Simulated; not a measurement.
**Optical response of a layer of SrH2O2 (model structure)**

Aim: how much light one layer of SrH2O2 (model structure) absorbs, and at which energies. The cell was made here by substitution or stacking, whether or not such a phase is known.

Program: an electronic-structure code. Level of theory: DFT, PBE, plane-wave PAW, default files, scalar-relativistic, independent-particle optical response without local fields. Results are calculated unless marked as measured.

This is a report of a sequence of runs, with most program output left out.

### Step 1. Starting point

The cell holds 5 atoms: 1 Sr, 2 O and 2 H. Its edges and angles: a = 3.801 Å, b = 3.801 Å, c = 32.465 Å, α = 90.0°, β = 90.0°, γ = 59.2°. All Ca replaced by Sr in a single layer of CaH2O2. Vacuum lies along c. The height across the vacuum is the one that the program set for its solve, not the one typed.

### Step 2. Relaxation

Spectra hang on bond lengths, so the cell is first brought to its minimum.

This step: DFT, PBE, plane-wave PAW, default files, scalar-relativistic, relaxation.

The input, input.yaml:

```yaml
crystal:
  lattice:
    - [3.80118801, 0.0, 0.0]
    - [1.94411351, 3.26641286, 0.0]
    - [0.0, 0.0, 20.14121473]
  atoms:
    - { symbol: Sr, position: [0.32933318, 0.33209018, 0.5] }
    - { symbol: O, position: [0.0, 0.0, 0.55946762] }
    - { symbol: O, position: [0.66142336, 0.66142336, 0.44053238] }
    - { symbol: H, position: [0.91172372, 0.08850572, 0.60755572] }
    - { symbol: H, position: [0.57291764, 0.74969964, 0.39244428] }
  periodic: [true, true, false]
kpoints:
  mp_grid: { grid: [8, 8, 1] }
scf:
  occupations: { method: fermi_dirac, width: 0.05 }
hamiltonian:
  xc: pbe
  pseudopotentials: { kind: paw }
output:
  forces: true
  stress: true
relax:
  f_tol: 0.02
  max_steps: 50
  cell: {}
```

Started as:

```console
$ dft run input.yaml --threads 4 --pin off --max-ram 8192MiB --backend cpu --events-out ev --progress --plain --runs-dir out
```

The job ended after 17 s (4 threads of Intel Xeon 6975P-C (Granite Rapids), shared host; peak memory 0.72 GiB; 61 s of CPU time).

With the open boundary the program solves in a cell lengthened to 32.5 Å along the normal; volumes below are of that cell.

The steps of the relaxation:

| step | energy less that of the first step (eV) | largest force component (eV/Å) | volume (Å³) |
| --- | --- | --- | --- |
| 1 | 0.0000 | 2.3342 | 403.10 |
| 2 | -0.0834 | 2.1442 | 416.66 |
| 3 | 0.0660 | 4.1933 | 411.45 |
| 4 | -0.2056 | 0.5028 | 418.74 |
| 5 | -0.2166 | 0.0142 | 427.16 |
| 6 | -0.2172 | 0.0022 | 426.48 |
| 7* | -0.2342 | 0.0047 | 426.48 |
| 8 | -0.2336 | 0.0010 | 429.36 |
| 9 | -0.2332 | 0.0044 | 430.17 |
| 10* | -0.2353 | 0.0047 | 430.17 |

Relaxation steps marked * repeat the geometry before them on a plane-wave basis chosen anew for their cell, so energy and pressure can jump there. Relaxation step 3 was tried and not accepted.

The run keeps the 2 symmetry operations that it works with, so distortions that break them were not tested.

| cell as run | before | after | change |
| --- | --- | --- | --- |
| a (Å) | 3.801 | 3.912 | +2.9 % |
| b (Å) | 3.801 | 3.912 | +2.9 % |
| γ (°) | 59.24 | 59.98 | +1.3 % |

The atoms that moved most (Å, along periodic axes as changes of fractional coordinates times the final cell, across vacuum about the mean position):

| atom | dx | dy | dz | length |
| --- | --- | --- | --- | --- |
| H5 | 0.118 | -0.170 | 0.016 | 0.208 |
| H4 | 0.086 | -0.188 | -0.016 | 0.208 |
| O2 | -0.084 | 0.112 | -0.015 | 0.141 |
| O3 | -0.054 | 0.130 | 0.015 | 0.141 |
| Sr1 | -0.066 | 0.116 | 0.000 | 0.134 |

The relaxation ends with a largest force component of 0.0047 eV/Å.

### Step 3. Ground state and bands

First the ground state: is it a metal or has it a gap?

This step: DFT, PBE, plane-wave PAW, default files, scalar-relativistic, ground state.

The cell differs from the one that the last finished run ended in (c 32.465 → 19.300 Å).

The input, input.yaml:

```yaml
crystal:
  lattice:
    - [3.9118354092, -0.0253062098, 0.0]
    - [1.9789580308, 3.3744365137, 0.0]
    - [0.0, 0.0, 19.3]
  atoms:
    - { symbol: Sr, position: [0.2950910028, 0.3663323572, 0.5] }
    - { symbol: O, position: [-0.0382369743, 0.0330451949, 0.561260097] }
    - { symbol: O, position: [0.6283781651, 0.6996603343, 0.438739903] }
    - { symbol: H, position: [0.9617930778, 0.0330507313, 0.6114071465] }
    - { symbol: H, position: [0.6283726287, 0.6996302822, 0.3885928535] }
kpoints:
  mp_grid: { grid: [8, 8, 1] }
  band_path:
    path:
      - [0.0, 0.0, 0.0]
      - [0.33326923, -0.33326923, 0.0]
      - [0.66673077, 0.33326923, 0.0]
      - [0.5, 0.5, 0.0]
      - [0.0, 0.0, 0.0]
    npoints: 15
scf:
  occupations: { method: fermi_dirac, width: 0.05 }
  n_extra_bands: 9
hamiltonian:
  xc: pbe
  pseudopotentials: { kind: paw }
output:
  forces: true
  stress: true
  populations: true
  write_bands: true
```

The job ended after 3 s (4 threads; peak memory 0.63 GiB; 11 s of CPU time).

Numbers from this step:

| Quantity | Value |
| --- | --- |
| free energy | -4714.9889 eV |
| Fermi energy | -1.143 eV |
| gap by band count | 3.715 eV |
| electrons | 24 |
| symmetry operations | 2 |
| gap on the k-mesh | 3.715 eV |
| gap on the path | 3.715 eV |
| least direct gap on the path | 3.715 eV |

There is a gap, 3.72 eV on the path, so no carriers' term is needed.

The electronic bands at the labelled points (eV, zero at the Fermi level; v1 is the highest filled band, c1 the lowest empty one):

| point | v4 | v3 | v2 | v1 | c1 | c2 | c3 | c4 |
| --- | --- | --- | --- | --- | --- | --- | --- | --- |
| Γ | -2.80 | -2.80 | -1.90 | -1.90 | 1.81 | 2.27 | 3.25 | 4.12 |
| 0.53 of the way | -2.74 | -2.51 | -2.41 | -2.16 | 3.19 | 3.34 | 4.52 | 5.20 |
| X | -2.80 | -2.62 | -2.62 | -2.05 | 5.24 | 5.31 | 5.32 | 5.98 |
| 0.47 of the way | -3.05 | -2.53 | -2.31 | -2.10 | 4.64 | 4.83 | 4.89 | 5.14 |
| A1 | -2.80 | -2.62 | -2.62 | -2.05 | 5.24 | 5.31 | 5.32 | 5.98 |
| 0.47 of the way | -2.95 | -2.63 | -2.33 | -2.14 | 4.94 | 5.01 | 5.12 | 5.35 |
| Y | -3.05 | -2.52 | -2.32 | -2.10 | 4.64 | 4.83 | 4.88 | 5.13 |
| 0.47 of the way | -2.62 | -2.59 | -2.48 | -2.04 | 2.88 | 3.07 | 4.21 | 4.95 |
| Γ | -2.80 | -2.80 | -1.90 | -1.90 | 1.81 | 2.27 | 3.25 | 4.12 |

### Step 4. Spectrum

With the density converged, the vertical transitions are summed over the zone.

This step: DFT, PBE, plane-wave PAW, default files, scalar-relativistic, independent-particle optical response without local fields.

input.yaml, the sections that differ from step 3:

```yaml
kpoints:
  mp_grid: { grid: [8, 8, 1] }
scf:
  occupations: { method: fixed }
output:
  optics:
    e_range: [0, 15]
    de: 0.05
    sigma: 0.15
    nscf_kmesh: { grid: [12, 12, 1] }
    bands: { spectra_wanted_up_to: 15 }
# crystal, hamiltonian: as in step 3
```

Wall time 18 s (4 threads); peak memory 1.2 GiB; 71 s of CPU time.

This step gave:

- static polarisability along x: 0.6780 Å
- onset (0.5 % absorbance, or the direct gap if higher): 3.716 eV
- strongest absorbance peak: 11.56 eV
- peak absorbance: 10.01 %
- least direct gap on the mesh: 3.716 eV
- bands summed: 61
- spectra valid up to: 19.95 eV
- program's estimate of the k-sum error in Im epsilon: 0.07 %
- electrons in the f-sum: 13.89

Absorbance of the free sheet, E ∥ x or y against photon energy; read off at these points:

| photon energy (eV) | absorbance of the free sheet, E ∥ x or y (%) |
| --- | --- |
| 3.00 | 0 |
| 3.50 | 0.0215 |
| 4.00 | 0.933 |
| 4.50 | 0.711 |
| 5.00 | 0.768 |
| 5.50 | 1.14 |
| 6.00 | 0.967 |
| 6.50 | 1.53 |
| 7.00 | 3.87 |
| 7.15 | 4.38 |
| 7.50 | 3.67 |
| 7.90 | 4.75 |
| 8.00 | 4.50 |
| 8.50 | 3.50 |
| 9.00 | 2.30 |
| 9.50 | 3.35 |
| 10.00 | 4.65 |
| 10.50 | 4.67 |
| 11.00 | 8.47 |
| 11.50 | 9.93 |
| 12.00 | 4.02 |
| 12.50 | 2.82 |
| 13.00 | 2.66 |
| 13.50 | 2.97 |
| 14.00 | 2.35 |
| 14.50 | 2.59 |
| 15.00 | 3.66 |

The Im polarisability per area, E ∥ x or y has structure finer than the step of the table below, so its rows give means over 0.5 eV, whole bins alone (the curve runs from 0 to 15 eV). Peaks (eV: height): 7.15: 1.01, 7.90: 0.991, 11.55: 1.52.

The Im polarisability per area, E ∥ x or y by photon energy; means over each step:

| photon energy (eV) | Im polarisability per area, E ∥ x or y (Å) |
| --- | --- |
| 3.0 | 0 |
| 3.5 | 0.0559 |
| 4.0 | 0.347 |
| 4.5 | 0.252 |
| 5.0 | 0.267 |
| 5.5 | 0.329 |
| 6.0 | 0.259 |
| 6.5 | 0.377 |
| 7.0 | 0.836 |
| 7.5 | 0.829 |
| 8.0 | 0.856 |
| 8.5 | 0.640 |
| 9.0 | 0.440 |
| 9.5 | 0.576 |
| 10.0 | 0.747 |
| 10.5 | 0.806 |
| 11.0 | 1.28 |
| 11.5 | 1.43 |
| 12.0 | 0.671 |
| 12.5 | 0.390 |
| 13.0 | 0.350 |
| 13.5 | 0.345 |
| 14.0 | 0.277 |
| 14.5 | 0.291 |

The Re polarisability per area, E ∥ x or y by photon energy:

| photon energy (eV) | Re polarisability per area, E ∥ x or y (Å) |
| --- | --- |
| 0.0 | 0.678 |
| 0.5 | 0.680 |
| 1.0 | 0.688 |
| 1.5 | 0.701 |
| 2.0 | 0.723 |
| 2.5 | 0.756 |
| 3.0 | 0.813 |
| 3.5 | 0.973 |
| 4.0 | 0.841 |
| 4.5 | 0.759 |
| 5.0 | 0.889 |
| 5.5 | 0.767 |
| 6.0 | 0.832 |
| 6.5 | 1.08 |
| 7.0 | 1.11 |
| 7.5 | 0.585 |
| 8.0 | 0.366 |
| 8.5 | 0.383 |
| 9.0 | 0.428 |
| 9.5 | 0.638 |
| 10.0 | 0.579 |
| 10.5 | 0.761 |
| 11.0 | 0.581 |
| 11.5 | -0.0477 |
| 12.0 | -0.698 |
| 12.5 | -0.222 |
| 13.0 | -0.141 |
| 13.5 | -0.0819 |
| 14.0 | -0.0249 |
| 14.5 | 0.103 |
| 15.0 | 0.0871 |

### Step 5. Static response with local fields

Perturbation theory gives the static response with local fields and the functional's kernel, and it needs no empty bands.

This step: DFT, PBE, plane-wave PAW, default files, scalar-relativistic, static field response by perturbation theory with local fields.

input.yaml, as its differences from that of step 4:

```diff
@@ -11,2 +11,3 @@
     - { symbol: H, position: [0.6283726287, 0.6996302822, 0.3885928535] }
+  periodic: [true, true, false]
 kpoints:
@@ -18,8 +19,2 @@
   pseudopotentials: { kind: paw }
-output:
-  optics:
-    e_range: [0, 15]
-    de: 0.05
-    sigma: 0.15
-    nscf_kmesh: { grid: [12, 12, 1] }
-    bands: { spectra_wanted_up_to: 15 }
+dielectric: {}
```

The job ended after 20 s (4 threads; peak memory 1.3 GiB).

This step gave:

- static polarisability along x: 0.6418 Å

Polarisability per area with local fields (Å):

```
0.6418 0.0000 0.0000
0.0000 0.6418 0.0000
0.0000 0.0000 0.2536
```

Diagonal elements. Born, by row:

| atom | Z*xx (e) | Z*yy (e) | Z*zz (e) |
| --- | --- | --- | --- |
| Sr1 | 2.48 | 2.48 | 0.83 |
| O2 | -1.525 | -1.525 | -0.442 |
| O3 | -1.525 | -1.525 | -0.442 |
| H4 | 0.284 | 0.285 | 0.027 |
| H5 | 0.284 | 0.285 | 0.027 |

The principal values of the polarisability per area with local fields are 0.2536, 0.6418 and 0.6418 Å.

### Step 6. Outcome

- gap on the path: 3.72 eV
- least direct gap on the path: 3.72 eV
- static polarisability along x: 0.678 Å
- onset (0.5 % absorbance, or the direct gap if higher): 3.72 eV
- strongest absorbance peak: 11.6 eV
- peak absorbance: 10.0 %
- static polarisability along x (static response with local fields): 0.642 Å

**Reading.** At this level (PBE, independent particles) the SrH2O2 sheet has a static in-plane polarisability of 0.68 Å (0.64 Å with local fields) and absorbs 0.0 % of green light at normal incidence. The gap on the path is direct, 3.72 eV. In the base run the highest peak of the absorbance is 10.0 % of normally incident light, at 11.56 eV (E ∥ x, up to 15 eV). With local fields and the functional's kernel the static response is 0.642 against 0.678 for independent particles (-5 %). In the base spectrum excitons and phonon-assisted transitions are missing, and so are local fields; PBE gaps are as a rule too small, which pulls the onset down and the polarisability up. In the base run ε includes the program's bounded estimate of what the bands above those summed add. In the base run the cell is 19.3 Å high, and the in-plane polarisability is (ε − 1) times that height over 4π; a run in another cell uses its own height.

[Logs are printed without paths, hosts, clocks, repeated set-up lines and the standing remarks that a program may print on its own settings, such as how far it seeks lower states.]

[Hosts, paths, dates, database ids (printed as entryN), source tags and the programs' standing remarks are cut or masked in the printed files.]
